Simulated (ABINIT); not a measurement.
**Diamond (Fd-3m, 2 atoms a cell): making up for missing bands**

Wanted: gap and time of Diamond (Fd-3m, 2 atoms a cell) with truncated and completed band sums.

Main program and level: ABINIT 10.8.3; PBE and many-body steps on it, plane waves.

## (1) The starting structure

It takes space group Fd-3m (No. 227, cubic). The conventional cell has a = 3.567 Å, b = 3.567 Å, c = 3.567 Å, α = 90.00°, β = 90.00°, γ = 90.00°. Nearest to C lie 4 C at 1.54 Å.

Coordinates:

```cif
data_structure
_symmetry_space_group_name_H-M 'Fd-3m:1'
_symmetry_Int_Tables_number 227
_cell_length_a 3.5667
_cell_length_b 3.5667
_cell_length_c 3.5667
_cell_angle_alpha 90.000
_cell_angle_beta 90.000
_cell_angle_gamma 90.000
_cell_volume 45.37
loop_
_atom_site_label
_atom_site_type_symbol
_atom_site_symmetry_multiplicity
_atom_site_Wyckoff_symbol
_atom_site_fract_x
_atom_site_fract_y
_atom_site_fract_z
_atom_site_occupancy
C1 C 8 b 0.00000 0.00000 0.50000 1
```

The cell and positions come from the Crystallography Open Database and are kept as given unless a step says otherwise.

## (2) Empty states on the mesh, 8×8×8 mesh, 59 bands

This step: ABINIT 10.8.3; DFT, PBE, plane waves, norm-conserving pseudopotentials.

The sums over transitions need many empty states on a uniform mesh; this step solves for them.

The input, run.abi:

```
acell 3*1.0 Angstrom
rprim 
  -0.000000000000 1.783370000000 1.783370000000
  1.783370000000 -0.000000000000 1.783370000000
  1.783370000000 1.783370000000 0.000000000000
ntypat 1
znucl 6
natom 2
typat 1 1
xred 
  0.000000000000 0.000000000000 -0.000000000000
  0.250000000000 0.250000000000 0.250000000000
pp_dirpath "pseudos"
pseudos "C.upf"
ecut 37
ngkpt 8 8 8
nshiftk 1
shiftk 0 0 0
kptopt 1
chksymbreak 0
irdden 1
istwfk *1
nband 59
prtvol 0
optdriver 6
gwr_task "HDIAGO"
paral_kgb 0
occopt 1
indata_prefix "in"
outdata_prefix "out"
tmpdata_prefix "tmp"
```

The run is started by

```console
OMP_NUM_THREADS=1 mpirun -n 4 abinit run.abi > log
```

What it wrote:

```text
.Version 10.8.3 of ABINIT. v10.8.2 released Aug 2026.

 Symmetries : space group Fd -3 m (#227); Bravais cF (face-center cubic)
[... echo of the input left out ...]
== DATASET  1 ==================================================================
-   mpi_nproc: 4, omp_nthreads: 1 (-1 if OMP is not activated)

--- !DatasetInfo
iteration_state: {dtset: 1, }
dimensions: {natom: 2, nkpt: 29, mband: 59, nsppol: 1, nspinor: 1, nspden: 1, mpw: 869, }
cutoff_energies: {ecut:  37.0, pawecutdg:  -1.0, }
[...]
Indirect band gap semiconductor
 Fundamental gap:     4.190 (eV)
   VBM:    10.293 (eV) at k: [ 0.0000E+00,  0.0000E+00,  0.0000E+00]
   CBM:    14.483 (eV) at k: [ 3.7500E-01,  3.7500E-01,  0.0000E+00]
 Direct gap:         5.626 (eV) at k: [ 0.0000E+00,  0.0000E+00,  0.0000E+00]

== END DATASET(S) ==============================================================
================================================================================

 -outvars: echo values of variables after computation  --------
           etotal      0.0000000000E+00
            nband          59
             nkpt          29
          spgroup         227
 [... the other variables as echoed above ...]

 Calculation completed.
```

Elapsed: 7.3 s, on 4 MPI ranks of Arm Neoverse V1, shared host; peak memory 0.33 GiB; 29 s of CPU time.

Numbers from this step:

* gap: 4.190 eV
* k of the valence top: 0, 0, 0
* k of the conduction bottom: 0.375, 0.375, 0
* least direct gap: 5.626 eV
* k points computed: 29
* lowest point of the top converged band, above the valence top: 119.3426 eV

On this mesh the gap is 4.190 eV.

The density comes from a self-consistent run that is not shown.

## (3) Screening, 8×8×8 mesh, 51 bands, screening to 228.6 eV

The RPA dielectric matrix is built and inverted for each q.

This step: RPA screening on PBE, plane waves, norm-conserving pseudopotentials.

Edit run.abi of step 2 so:

```diff
@@ -20,10 +20,11 @@
 chksymbreak 0
-irdden 1
 istwfk *1
-nband 59
-prtvol 0
-optdriver 6
-gwr_task "HDIAGO"
-paral_kgb 0
 occopt 1
+irdwfk 1
+optdriver 3
+nband 51
+ecuteps 8.4
+inclvkb 2
+awtr 1
+symchi 1
 indata_prefix "in"
```

What it wrote:

```text
.Version 10.8.3 of ABINIT. v10.8.2 released Aug 2026.

 Symmetries : space group Fd -3 m (#227); Bravais cF (face-center cubic)
[... echo of the input left out ...]
== DATASET  1 ==================================================================
-   mpi_nproc: 4, omp_nthreads: 1 (-1 if OMP is not activated)

--- !DatasetInfo
iteration_state: {dtset: 1, }
dimensions: {natom: 2, nkpt: 29, mband: 51, nsppol: 1, nspinor: 1, nspden: 1, mpw: 869, }
cutoff_energies: {ecut:  37.0, pawecutdg:  -1.0, }
electrons: {nelect:   8.00000000E+00, charge:   0.00000000E+00, occopt:   1.00000000E+00, tsmear:   1.00000000E-02, }

 SCREENING: Calculation of the susceptibility and dielectric matrices

 Based on a program developped by R.W. Godby, V. Olevano, G. Onida, and L. Reining.
 Incorporated in ABINIT by V. Olevano, G.-M. Rignanese, and M. Torrent.
.Using double precision arithmetic ; gwpc =  8

[... cell and pseudopotentials left out ...]
--------------------------------------------------------------------------------

 ==== K-mesh for the wavefunctions ====
 Number of points in the irreducible wedge :    29
[... list of points left out ...]
 Together with 48 symmetry operations and time-reversal symmetry
 yields   512 points in the full Brillouin Zone.

 ==== Q-mesh for the screening function ====
 Number of points in the irreducible wedge :    29
[... list of points left out ...]
 Together with 48 symmetry operations and time-reversal symmetry
 yields   512 points in the full Brillouin Zone.

 setmesh: FFT mesh size selected  =    20x   20x   20
          total number of points  =         8000

 vcoul_init : cutoff-mode = AUXILIARY_FUNCTION
 q-points for optical limit:   1
     1)      0.000010    0.000020    0.000030

- screening: taking advantage of time-reversal symmetry
- Maximum band index for partially occupied states nbvw = 4
- Remaining bands to be divided among processors   nbcw = 47
- Number of bands treated by each node ~11

 Number of electrons calculated from density =    8.0000; Expected =    8.0000
 average of density, n =  0.104505
 r_s =    1.3170
 omega_plasma =   31.1835 [eV]

 calculating chi0 at frequencies [eV] :
  1    0.000000E+00    0.000000E+00
  2    0.000000E+00    3.118352E+01

--------------------------------------------------------------------------------
  q-point number  1        q = ( 0.000000, 0.000000, 0.000000) [r.l.u.]
--------------------------------------------------------------------------------
[... chi0 elements left out ...]
 For q-point:  0.000010 0.000020 0.000030
  dielectric constant =   5.5189
  dielectric constant without local fields =   5.9482

  Average fulfillment of the sum rule on Im[epsilon] for q-point    1 :     83.97  [%]
[... wings left out ...]
  q-point number  2        q = ( 0.125000, 0.000000, 0.000000) [r.l.u.]
--------------------------------------------------------------------------------
[... chi0 elements left out ...]
  Average fulfillment of the sum rule on Im[epsilon] for q-point    2 :     96.73  [%]

 [... 27 further q-points ...]
```

Run time: 33 s. Hardware: 4 MPI ranks; peak memory 0.58 GiB.

Numbers from this step:

- ε∞ with local fields, on this mesh, along the program's q direction: 5.519
- the same without local fields: 5.948
- plasma frequency: 31.18 eV
- plane waves in the screening matrix: 89

Local fields lower ε∞ by 7 %.

## (4) 51 bands

The self-energy is evaluated for the states that the input lists, and the levels follow from it, in one-shot runs by the linearised quasiparticle equation.

This step: G0W0 on PBE, plane waves, norm-conserving pseudopotentials.

Edit run.abi of step 3 so:

```diff
@@ -23,8 +23,17 @@
 irdwfk 1
-optdriver 3
+optdriver 4
 nband 51
+gwcalctyp 0
+ecutsigx 37
+symsigma 1
+nkptgw 2
+kptgw 
+  0.0000000000 0.0000000000 0.0000000000
+  0.3750000000 0.3750000000 0.0000000000
+bdgw 
+  2 7
+  3 6
 ecuteps 8.4
-inclvkb 2
-awtr 1
-symchi 1
+irdscr 1
+ppmodel 1
 indata_prefix "in"
```

What it wrote:

```text
.Version 10.8.3 of ABINIT. v10.8.2 released Aug 2026.

 Symmetries : space group Fd -3 m (#227); Bravais cF (face-center cubic)
[... echo of the input left out ...]
== DATASET  1 ==================================================================
-   mpi_nproc: 4, omp_nthreads: 1 (-1 if OMP is not activated)

--- !DatasetInfo
iteration_state: {dtset: 1, }
dimensions: {natom: 2, nkpt: 29, mband: 51, nsppol: 1, nspinor: 1, nspden: 1, mpw: 869, }
cutoff_energies: {ecut:  37.0, pawecutdg:  -1.0, }
electrons: {nelect:   8.00000000E+00, charge:   0.00000000E+00, occopt:   1.00000000E+00, tsmear:   1.00000000E-02, }

 SIGMA: Calculation of the GW corrections

 Based on a program developped by R.W. Godby, V. Olevano, G. Onida, and L. Reining.
 Incorporated in ABINIT by V. Olevano, G.-M. Rignanese, and M. Torrent.
.Using double precision arithmetic ; gwpc =  8

[... cell and pseudopotentials left out ...]
--------------------------------------------------------------------------------

 ==== K-mesh for the wavefunctions ====
 Number of points in the irreducible wedge :    29
[... list of points left out ...]
 Together with 48 symmetry operations and time-reversal symmetry
 yields   512 points in the full Brillouin Zone.

 ==== Q-mesh for screening function ====
 Number of points in the irreducible wedge :    29
[... list of points left out ...]
 Together with 48 symmetry operations and time-reversal symmetry
 yields   512 points in the full Brillouin Zone.

 vcoul_init : cutoff-mode = AUXILIARY_FUNCTION
 q-points for optical limit:   1
     1)      0.000010    0.000020    0.000030
 setmesh: FFT mesh size selected  =    32x   32x   32
          total number of points  =        32768

 Number of electrons calculated from density =    8.0000; Expected =    8.0000
 average of density, n =  0.104505
 r_s =    1.3170
 omega_plasma =   31.1835 [eV]

 === KS Band Gaps ===
  >>>> For spin  1
   Minimum direct gap =   5.6255 [eV], located at k-point      :   0.0000  0.0000  0.0000
   Fundamental gap    =   4.1901 [eV], Top of valence bands at :   0.0000  0.0000  0.0000
                                       Bottom of conduction at :   0.3750  0.3750  0.0000
 SIGMA fundamental parameters:
 PLASMON POLE MODEL  1
 number of plane-waves for SigmaX                  869
 number of plane-waves for SigmaC and W             89
 number of plane-waves for wavefunctions           869
 number of bands                                    51
 number of independent spin polarizations            1
 number of spinorial components                      1
 number of k-points in IBZ                          29
 number of q-points in IBZ                          29
 number of symmetry operations                      48
 number of k-points in BZ                          512
 number of q-points in BZ                          512
 number of frequencies for dSigma/dE                 9
 frequency step for dSigma/dE [eV]                0.25
 number of omega for Sigma on real axis              0
 max omega for Sigma on real axis  [eV]           0.00
 zcut for avoiding poles [eV]                     0.10

 EPSILON^-1 parameters (SCR file):
 dimension of the eps^-1 matrix on file             89
 dimension of the eps^-1 matrix used                89
 number of plane-waves for wavefunctions           869
 number of bands                                    51
 number of q-points in IBZ                          29
 number of frequencies                               2
 number of real frequencies                          1
 number of imag frequencies                          1

 matrix elements of self-energy operator (all in [eV])

 Perturbative Calculation

--- !SelfEnergy_ee
iteration_state: {dtset: 1, }
kpoint     : [   0.000,    0.000,    0.000, ]
spin       : 1
KS_gap     :    5.626
QP_gap     :    7.386
Delta_QP_KS:    1.761
data: !SigmaeeData |
     Band     E0 <VxcDFT>   SigX SigC(E0)      Z dSigC/dE  Sig(E)    E-E0       E
        2  10.293 -16.962 -19.293   1.615   0.832  -0.202 -17.558  -0.595   9.697
        3  10.293 -16.962 -19.293   1.615   0.832  -0.202 -17.558  -0.595   9.697
        4  10.293 -16.962 -19.293   1.615   0.832  -0.202 -17.558  -0.595   9.697
        5  15.918 -15.643  -9.539  -4.705   0.833  -0.201 -14.478   1.165  17.084
        6  15.918 -15.643  -9.539  -4.705   0.833  -0.201 -14.478   1.165  17.084
        7  15.918 -15.643  -9.539  -4.705   0.833  -0.201 -14.478   1.165  17.084

--- !SelfEnergy_ee
iteration_state: {dtset: 1, }
kpoint     : [   0.375,    0.375,    0.000, ]
spin       : 1
KS_gap     :    9.944
QP_gap     :   11.599
Delta_QP_KS:    1.655
data: !SigmaeeData |
     Band     E0 <VxcDFT>   SigX SigC(E0)      Z dSigC/dE  Sig(E)    E-E0       E
        3   4.539 -15.969 -20.469   3.281   0.817  -0.223 -16.966  -0.997   3.542
        4   4.539 -15.969 -20.469   3.281   0.817  -0.223 -16.966  -0.997   3.542
        5  14.483 -14.094  -8.673  -4.640   0.842  -0.187 -13.436   0.658  15.141
        6  17.096 -13.238  -7.304  -5.183   0.843  -0.186 -12.605   0.634  17.730

== END DATASET(S) ==============================================================
================================================================================

 -outvars: echo values of variables after computation  --------
           etotal      0.0000000000E+00
            nband          51
             nkpt          29
          spgroup         227
 [... the other variables as echoed above ...]

 Calculation completed.
```

It took 5.1 s on 4 MPI ranks; peak memory 0.57 GiB.

This step gave:

| Quantity | Value |
| --- | --- |
| G0W0 gap on the points computed | 5.444 eV |
| starting gap on the mesh | 4.190 eV |
| k of the valence top | 0, 0, 0 |
| k of the conduction bottom | 0.375, 0.375, 0 |
| Z at the valence top | 0.832 |
| Z at the conduction bottom | 0.842 |
| least direct G0W0 gap on the computed points | 7.387 eV |

The gap on the mesh goes from 4.19 eV to 5.44 eV, a correction of +1.25 eV.

## (5) Screening, 8×8×8 mesh, 12 bands, screening to 228.6 eV

This step: RPA screening on PBE, plane waves, norm-conserving pseudopotentials.

Edit run.abi of step 4 so:

```diff
@@ -23,17 +23,8 @@
 irdwfk 1
-optdriver 4
-nband 51
-gwcalctyp 0
-ecutsigx 37
-symsigma 1
-nkptgw 2
-kptgw 
-  0.0000000000 0.0000000000 0.0000000000
-  0.3750000000 0.3750000000 0.0000000000
-bdgw 
-  2 7
-  3 6
+optdriver 3
+nband 12
 ecuteps 8.4
-irdscr 1
-ppmodel 1
+inclvkb 2
+awtr 1
+symchi 1
 indata_prefix "in"
```

What it wrote:

```text
.Version 10.8.3 of ABINIT. v10.8.2 released Aug 2026.

 Symmetries : space group Fd -3 m (#227); Bravais cF (face-center cubic)
[... echo of the input left out ...]
== DATASET  1 ==================================================================
-   mpi_nproc: 4, omp_nthreads: 1 (-1 if OMP is not activated)

--- !DatasetInfo
iteration_state: {dtset: 1, }
dimensions: {natom: 2, nkpt: 29, mband: 12, nsppol: 1, nspinor: 1, nspden: 1, mpw: 869, }
cutoff_energies: {ecut:  37.0, pawecutdg:  -1.0, }
electrons: {nelect:   8.00000000E+00, charge:   0.00000000E+00, occopt:   1.00000000E+00, tsmear:   1.00000000E-02, }

 SCREENING: Calculation of the susceptibility and dielectric matrices

 Based on a program developped by R.W. Godby, V. Olevano, G. Onida, and L. Reining.
 Incorporated in ABINIT by V. Olevano, G.-M. Rignanese, and M. Torrent.
.Using double precision arithmetic ; gwpc =  8

[... cell and pseudopotentials left out ...]
--------------------------------------------------------------------------------

 ==== K-mesh for the wavefunctions ====
 Number of points in the irreducible wedge :    29
[... list of points left out ...]
 Together with 48 symmetry operations and time-reversal symmetry
 yields   512 points in the full Brillouin Zone.

 ==== Q-mesh for the screening function ====
 Number of points in the irreducible wedge :    29
[... list of points left out ...]
 Together with 48 symmetry operations and time-reversal symmetry
 yields   512 points in the full Brillouin Zone.

 setmesh: FFT mesh size selected  =    20x   20x   20
          total number of points  =         8000

 vcoul_init : cutoff-mode = AUXILIARY_FUNCTION
 q-points for optical limit:   1
     1)      0.000010    0.000020    0.000030

- screening: taking advantage of time-reversal symmetry
- Maximum band index for partially occupied states nbvw = 4
- Remaining bands to be divided among processors   nbcw = 8
- Number of bands treated by each node ~2

 Number of electrons calculated from density =    8.0000; Expected =    8.0000
 average of density, n =  0.104505
 r_s =    1.3170
 omega_plasma =   31.1835 [eV]

 calculating chi0 at frequencies [eV] :
  1    0.000000E+00    0.000000E+00
  2    0.000000E+00    3.118352E+01

--------------------------------------------------------------------------------
  q-point number  1        q = ( 0.000000, 0.000000, 0.000000) [r.l.u.]
--------------------------------------------------------------------------------
[... chi0 elements left out ...]
 For q-point:  0.000010 0.000020 0.000030
  dielectric constant =   5.4813
  dielectric constant without local fields =   5.9113

  Average fulfillment of the sum rule on Im[epsilon] for q-point    1 :     19.75  [%]
[... wings left out ...]
  q-point number  2        q = ( 0.125000, 0.000000, 0.000000) [r.l.u.]
--------------------------------------------------------------------------------
[... chi0 elements left out ...]
  Average fulfillment of the sum rule on Im[epsilon] for q-point    2 :     79.44  [%]

 [... 27 further q-points ...]
```

Run time: 7.1 s. Hardware: 4 MPI ranks; peak memory 0.41 GiB; 28 s of CPU time.

This step gave:

- ε∞ with local fields, on this mesh, along the program's q direction: 5.481
- the same without local fields: 5.911
- plasma frequency: 31.18 eV
- plane waves in the screening matrix: 89

[end of part 1 of 2]

[Paths, hosts, dates, memory and timing lines, banners, echoed tables and standing remarks are left out of the program output.]

[Logs are printed without paths, hosts, clocks, repeated set-up lines and the standing remarks that a program may print on its own settings, such as how far it seeks lower states.]

[Runs of the session that timed out or met a known fault of the program may be left out.]

[Hosts, paths, dates, database ids (printed as entryN), source tags and the programs' standing remarks are cut or masked in the printed files.]

[G0W0 gaps are taken among the corrected bands and points alone; a level outside them can change the order at an edge.]

[Where the unnamed code stands beside ABINIT at settings called matched, ABINIT's density can come from a denser mesh and the files from another edition; pairs whose starting gaps differed by over 0.03 eV were left out, so agreement reads better than it is.]
